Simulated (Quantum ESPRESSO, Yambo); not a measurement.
# Excitons of AgCl (Fm-3m) on ever denser meshes, part 4 of 4

Aim: follow the lowest exciton of AgCl (Fm-3m) as the mesh is refined.

Quantum ESPRESSO 7.5 and Yambo 5.3.0; PBE and many-body steps on it, plane waves. Known limits of the many-body steps: not at the basis limit; d shell near the gap, gap tends to lie low; no spin-orbit coupling; coarse k mesh; bindings not settled in the k mesh.

So far. Step 16 (k mesh (10×10×10)): The lowest state lies at 4.063 eV, 0.374 eV under the direct gap. Step 17 (Empty states on the mesh, 12×12×12 mesh, 23 bands): On this mesh the gap is 0.921 eV.

## 19. k mesh (12×12×12)

This step: Bethe-Salpeter equation on PBE with a scissors shift, plane waves, norm-conserving pseudopotentials.

File bse11.in:

```
optics
bss
bse
em1s
dipoles
rim_cut
RandQpts= 1000000
RandGvec= 1 RL
Chimod= "HARTREE"
BSKmod= "SEX"
BSEmod= "resonant"
BSSmod= "d"
BSENGexx= 20 Ry
BSENGBlk= 4 Ry
% BSEQptR
 1 | 1 |
%
% BSEBands
 11 | 14 |
%
% BEnRange
 0 | 7 | eV
%
% BDmRange
 0.1 | 0.1 | eV
%
BEnSteps= 141
% BLongDir
 1 | 0 | 0 |
%
% BndsRnXs
 5 | 23 |
%
NGsBlkXs= 4 Ry
% LongDrXs
 1 | 1 | 1 |
%
% KfnQP_E
 1.407 | 1.0 | 1.0 |
%
WRbsWF
FFTGvecs= 33 Ry
```

Command:

```console
$ OMP_NUM_THREADS=1 mpirun -n 8 yambo -F bse11.in -J bse11 -C bse11 > bse11.log
```

What it wrote:

```text
 Yambo, version 5.3.0

 [02] CORE Variables Setup
 =========================

  [... cell, symmetries and grids as in the set-up ...]

  [02.05] Energies & Occupations
  ==============================

  [X] === General ===
  [X] Electronic Temperature                        :  0.000000  0.000000 [eV K]
  [X] Bosonic    Temperature                        :  0.000000  0.000000 [eV K]
  [X] Finite Temperature mode                       : no
  [X] El. density                                   :  0.59315E+24 [cm-3]
[...]
==========================================================

   [BSE] Exchange components :   531
   [BSE] Correlation components :    59   331

    [08.01.05.01] Screened interaction header I/O
    =============================================

    [08.01.05.02] Main kernel loop
    ==============================

    [08.01.05.03] Wave-Function Phases
    ==================================

    [BSE] WF phases found       :  60.39497 [o/o]

   [08.01.06] BSE solver(s) @q1
   ============================

   [SLK-Digonalization]  Pools        :  2
   [SLK-Digonalization]  BLACS grid   :  2  2

   [08.01.07] Diago Solver @q1
   ===========================

 [11] Game Over & Game summary
```

Numbers from this step:

```yaml
transitions_in_the_window: 5184
direct_gap_of_the_transition_levels: 4.402 eV
lowest_state: 4.050 eV
first_strong_exciton_over_a_fiftieth_of_the_strongest_listed: 4.093 eV
binding_of_the_lowest_state_below_the_direct_gap: 0.3516 eV
coulomb_term_of_one_mesh_cell: 0.2082 eV
```

The binding is 1.7 times the screened Coulomb term of one mesh cell (0.21 eV), so it is not shown settled.

The lowest state lies at 4.050 eV, 0.352 eV under the direct gap.

The ε₂ has structure finer than the step of the table below, so its rows give means over 0.2 eV, whole bins alone (the curve runs from 0 to 7 eV). Peaks (eV: height): BSE 4.10: 6.40, 4.40: 4.81, 4.75: 4.48, 5.45: 8.96; no electron-hole interaction 4.70: 2.93, 5.05: 3.34, 6.05: 6.99.

Field along x; broadening 0.1 eV; transition window only. Limits: finite bands, cutoff and mesh; d shell near the gap, gap tends to lie low; no spin-orbit coupling; exciton not shown settled in the k mesh. ε₂ against photon energy; means over each step:

```tsv
photon energy (eV)	BSE	no electron-hole interaction
0.2	0.0166	0.0123
0.4	0.0181	0.0133
0.6	0.0198	0.0143
0.8	0.0218	0.0155
1.0	0.0241	0.0169
1.2	0.0269	0.0185
1.4	0.0301	0.0203
1.6	0.0340	0.0224
1.8	0.0388	0.0249
2.0	0.0447	0.0278
2.2	0.0522	0.0313
2.4	0.0620	0.0355
2.6	0.0749	0.0408
2.8	0.0930	0.0474
3.0	0.120	0.0560
3.2	0.161	0.0677
3.4	0.236	0.0841
3.6	0.397	0.109
3.8	0.910	0.151
4.0	3.79	0.241
4.2	4.24	0.555
4.4	4.15	1.60
4.6	3.06	2.11
4.8	3.99	2.29
5.0	3.27	2.79
5.2	4.88	2.63
5.4	7.85	3.05
5.6	6.24	3.41
5.8	4.10	5.38
6.0	3.28	6.73
6.2	2.34	6.66
6.4	1.85	6.02
6.6	1.32	5.06
6.8	1.03	3.45
```

## 20. Spectrum in a wider window

File bse12.in:

```
optics
bss
bse
em1s
dipoles
rim_cut
RandQpts= 1000000
RandGvec= 1 RL
Chimod= "HARTREE"
BSKmod= "SEX"
BSEmod= "resonant"
BSSmod= "h"
BSENGexx= 20 Ry
BSENGBlk= 4 Ry
% BSEQptR
 1 | 1 |
%
% BSEBands
 9 | 15 |
%
% BEnRange
 0 | 9 | eV
%
% BDmRange
 0.1 | 0.1 | eV
%
BEnSteps= 181
% BLongDir
 1 | 0 | 0 |
%
% BndsRnXs
 5 | 23 |
%
NGsBlkXs= 4 Ry
% LongDrXs
 1 | 1 | 1 |
%
% KfnQP_E
 1.407 | 1.0 | 1.0 |
%
BSHayTrs= -0.02
FFTGvecs= 33 Ry
```

Command:

```console
$ OMP_NUM_THREADS=1 mpirun -n 8 yambo -F bse12.in -J bse12,bse11_W -C bse12 > bse12.log
```

What it wrote:

```text
 Yambo, version 5.3.0

 [02] CORE Variables Setup
 =========================

  [... cell, symmetries and grids as in the set-up ...]

  [02.05] Energies & Occupations
  ==============================

  [X] === General ===
  [X] Electronic Temperature                        :  0.000000  0.000000 [eV K]
  [X] Bosonic    Temperature                        :  0.000000  0.000000 [eV K]
  [X] Finite Temperature mode                       : no
  [X] El. density                                   :  0.59315E+24 [cm-3]
[...]
============================

   [08.01.07] Haydock Solver in the optics basis @q1 using the hermitian scheme
   ============================================================================

   Accuracy (requested)      : -0.020000 [o/o]

   [WARNING] [EPS_extend] Possible inaccuracy in the EPS prolungation

   [WARNING] [EPS_extend] Possible inaccuracy in the EPS prolungation

   [WARNING] [EPS_extend] Possible inaccuracy in the EPS prolungation

[...]
[WARNING] [EPS_extend] Possible inaccuracy in the EPS prolungation

   [WARNING] [EPS_extend] Possible inaccuracy in the EPS prolungation
   Iterations                :   88

 [11] Game Over & Game summary
```

This step gave:

```
transitions in the window           : 17280
direct gap of the transition levels : 4.402 eV
```

The ε₂ has structure finer than the step of the table below, so its rows give means over 0.25 eV, whole bins alone (the curve runs from 0 to 9 eV). Peaks (eV: height): BSE 4.100: 6.99, 4.400: 5.38, 4.750: 5.21, 5.450: 10.1, 7.050: 3.43; no electron-hole interaction 4.700: 2.94, 5.050: 3.36, 6.050: 7.13, 7.450: 4.06.

Field along x; broadening 0.1 eV; transition window only. Limits: finite bands, cutoff and mesh; d shell near the gap, gap tends to lie low; no spin-orbit coupling; exciton not shown settled in the k mesh. The ε₂ by photon energy; means over each step:

```tsv
photon energy (eV)	BSE	no electron-hole interaction
0.25	0.0218	0.0156
0.50	0.0242	0.0170
0.75	0.0271	0.0187
1.00	0.0305	0.0206
1.25	0.0348	0.0229
1.50	0.0400	0.0255
1.75	0.0465	0.0288
2.00	0.0550	0.0327
2.25	0.0664	0.0376
2.50	0.0821	0.0438
2.75	0.105	0.0520
3.00	0.141	0.0631
3.25	0.206	0.0791
3.50	0.347	0.104
3.75	0.830	0.149
4.00	4.14	0.257
4.25	4.42	0.825
4.50	4.06	1.80
4.75	4.41	2.43
5.00	4.09	2.75
5.25	6.67	2.66
5.50	8.60	3.23
5.75	5.12	4.89
6.00	3.90	6.77
6.25	2.86	6.73
6.50	2.31	5.75
6.75	1.96	4.21
7.00	2.92	2.52
7.25	2.41	2.80
7.50	1.57	3.62
7.75	1.32	2.74
8.00	1.36	1.99
8.25	1.20	2.04
8.50	1.60	1.70
8.75	1.42	1.54
```

The program warns that the window of bands cuts a degenerate level, which breaks the symmetry of states and spectrum.

## 21. The runs together

```tsv
run	mesh	transitions	broadening (eV)	direct gap (eV)	lowest state (eV)	binding (eV)	mesh cell's term (eV)	tallest peak (eV)	height
excitons	4×4×4	192	0.1	4.531	4.016	0.515	0.585	5.75	15.4
k mesh (6×6×6)	6×6×6	648	0.1	4.531	4.126	0.405	0.413	5.55	9.56
k mesh (8×8×8)	8×8×8	1536	0.1	4.507	4.094	0.413	0.312	5.45	8.76
k mesh (10×10×10)	10×10×10	3000	0.1	4.437	4.063	0.374	0.250	5.45	9.26
k mesh (12×12×12)	12×12×12	5184	0.1	4.402	4.050	0.352	0.208	5.45	8.96
spectrum in a wider window	12×12×12	17280	0.1	4.402	-	-	-	5.45	10.1
```

## 22. What came out

| Quantity | Value |
| --- | --- |
| excitons | lowest state 4.016 eV (not settled in the k mesh) |
| k mesh (6×6×6) | lowest state 4.126 eV (not settled in the k mesh) |
| k mesh (8×8×8) | lowest state 4.094 eV (not settled in the k mesh) |
| k mesh (10×10×10) | lowest state 4.063 eV (not settled in the k mesh) |
| k mesh (12×12×12) | lowest state 4.050 eV (not settled in the k mesh) |
| spectrum in a wider window | tallest peak 5.5 eV |

**Reading.** On the 4×4×4 mesh the lowest exciton lies at 4.016 eV, 0.515 eV below the direct gap; one cell of the mesh carries a screened Coulomb term of 0.58 eV, so this binding is not shown settled. Between the two densest meshes the binding falls by 0.54 of the fall in the mesh cell's term (the screened Coulomb energy of a charge repeated on the supercell that the mesh stands for); carried to zero term this leaves 0.239 eV, a rough lower estimate. k mesh (6×6×6), against «excitons (4×4×4)»: the lowest state moves by +0.110 eV. k mesh (8×8×8), against «k mesh (6×6×6)»: the lowest state moves by −0.032 eV. k mesh (10×10×10), against «k mesh (8×8×8)»: the lowest state moves by −0.032 eV. k mesh (12×12×12), against «k mesh (10×10×10)»: the lowest state moves by −0.013 eV. Spectrum in a wider window, against «k mesh (12×12×12)»: the tallest peak stays (keys changed: BSEBands, BSSmod, BEnSteps, BEnRange, BSHayTrs and the band window). A rigid shift treats all transitions alike. In the G0W0 table the openings from the upper filled bands to the empty bands at the same k run from +1.06 to +1.84 eV (median +1.56), where the shift is +1.41 eV, so peaks stand off by such differences. Lines within a few meV of each other can be one level split by numerical noise, or distinct levels. Screening is static and electronic alone, and only transitions inside the band window count. The 4×4×4 mesh is coarse for this cell, which bears on the long-range parts of exchange and screening. A d shell, filled or nearly so, lies near the gap. One-shot GW converges very slowly in bands there, not always from below, and on a semilocal start the gap tends to come out low; starts rich in exact exchange can overshoot instead. The many-body steps are scalar-relativistic: spin-orbit coupling is not in them.

[Paths, hosts, dates, memory and timing lines, banners, echoed tables and standing remarks are left out of the program output.]

[Logs are printed without paths, hosts, clocks, repeated set-up lines and the standing remarks that a program may print on its own settings, such as how far it seeks lower states.]

[Runs of the session that timed out or met a known fault of the program may be left out.]

[Hosts, paths, dates, database ids (printed as entryN), source tags and the programs' standing remarks are cut or masked in the printed files.]
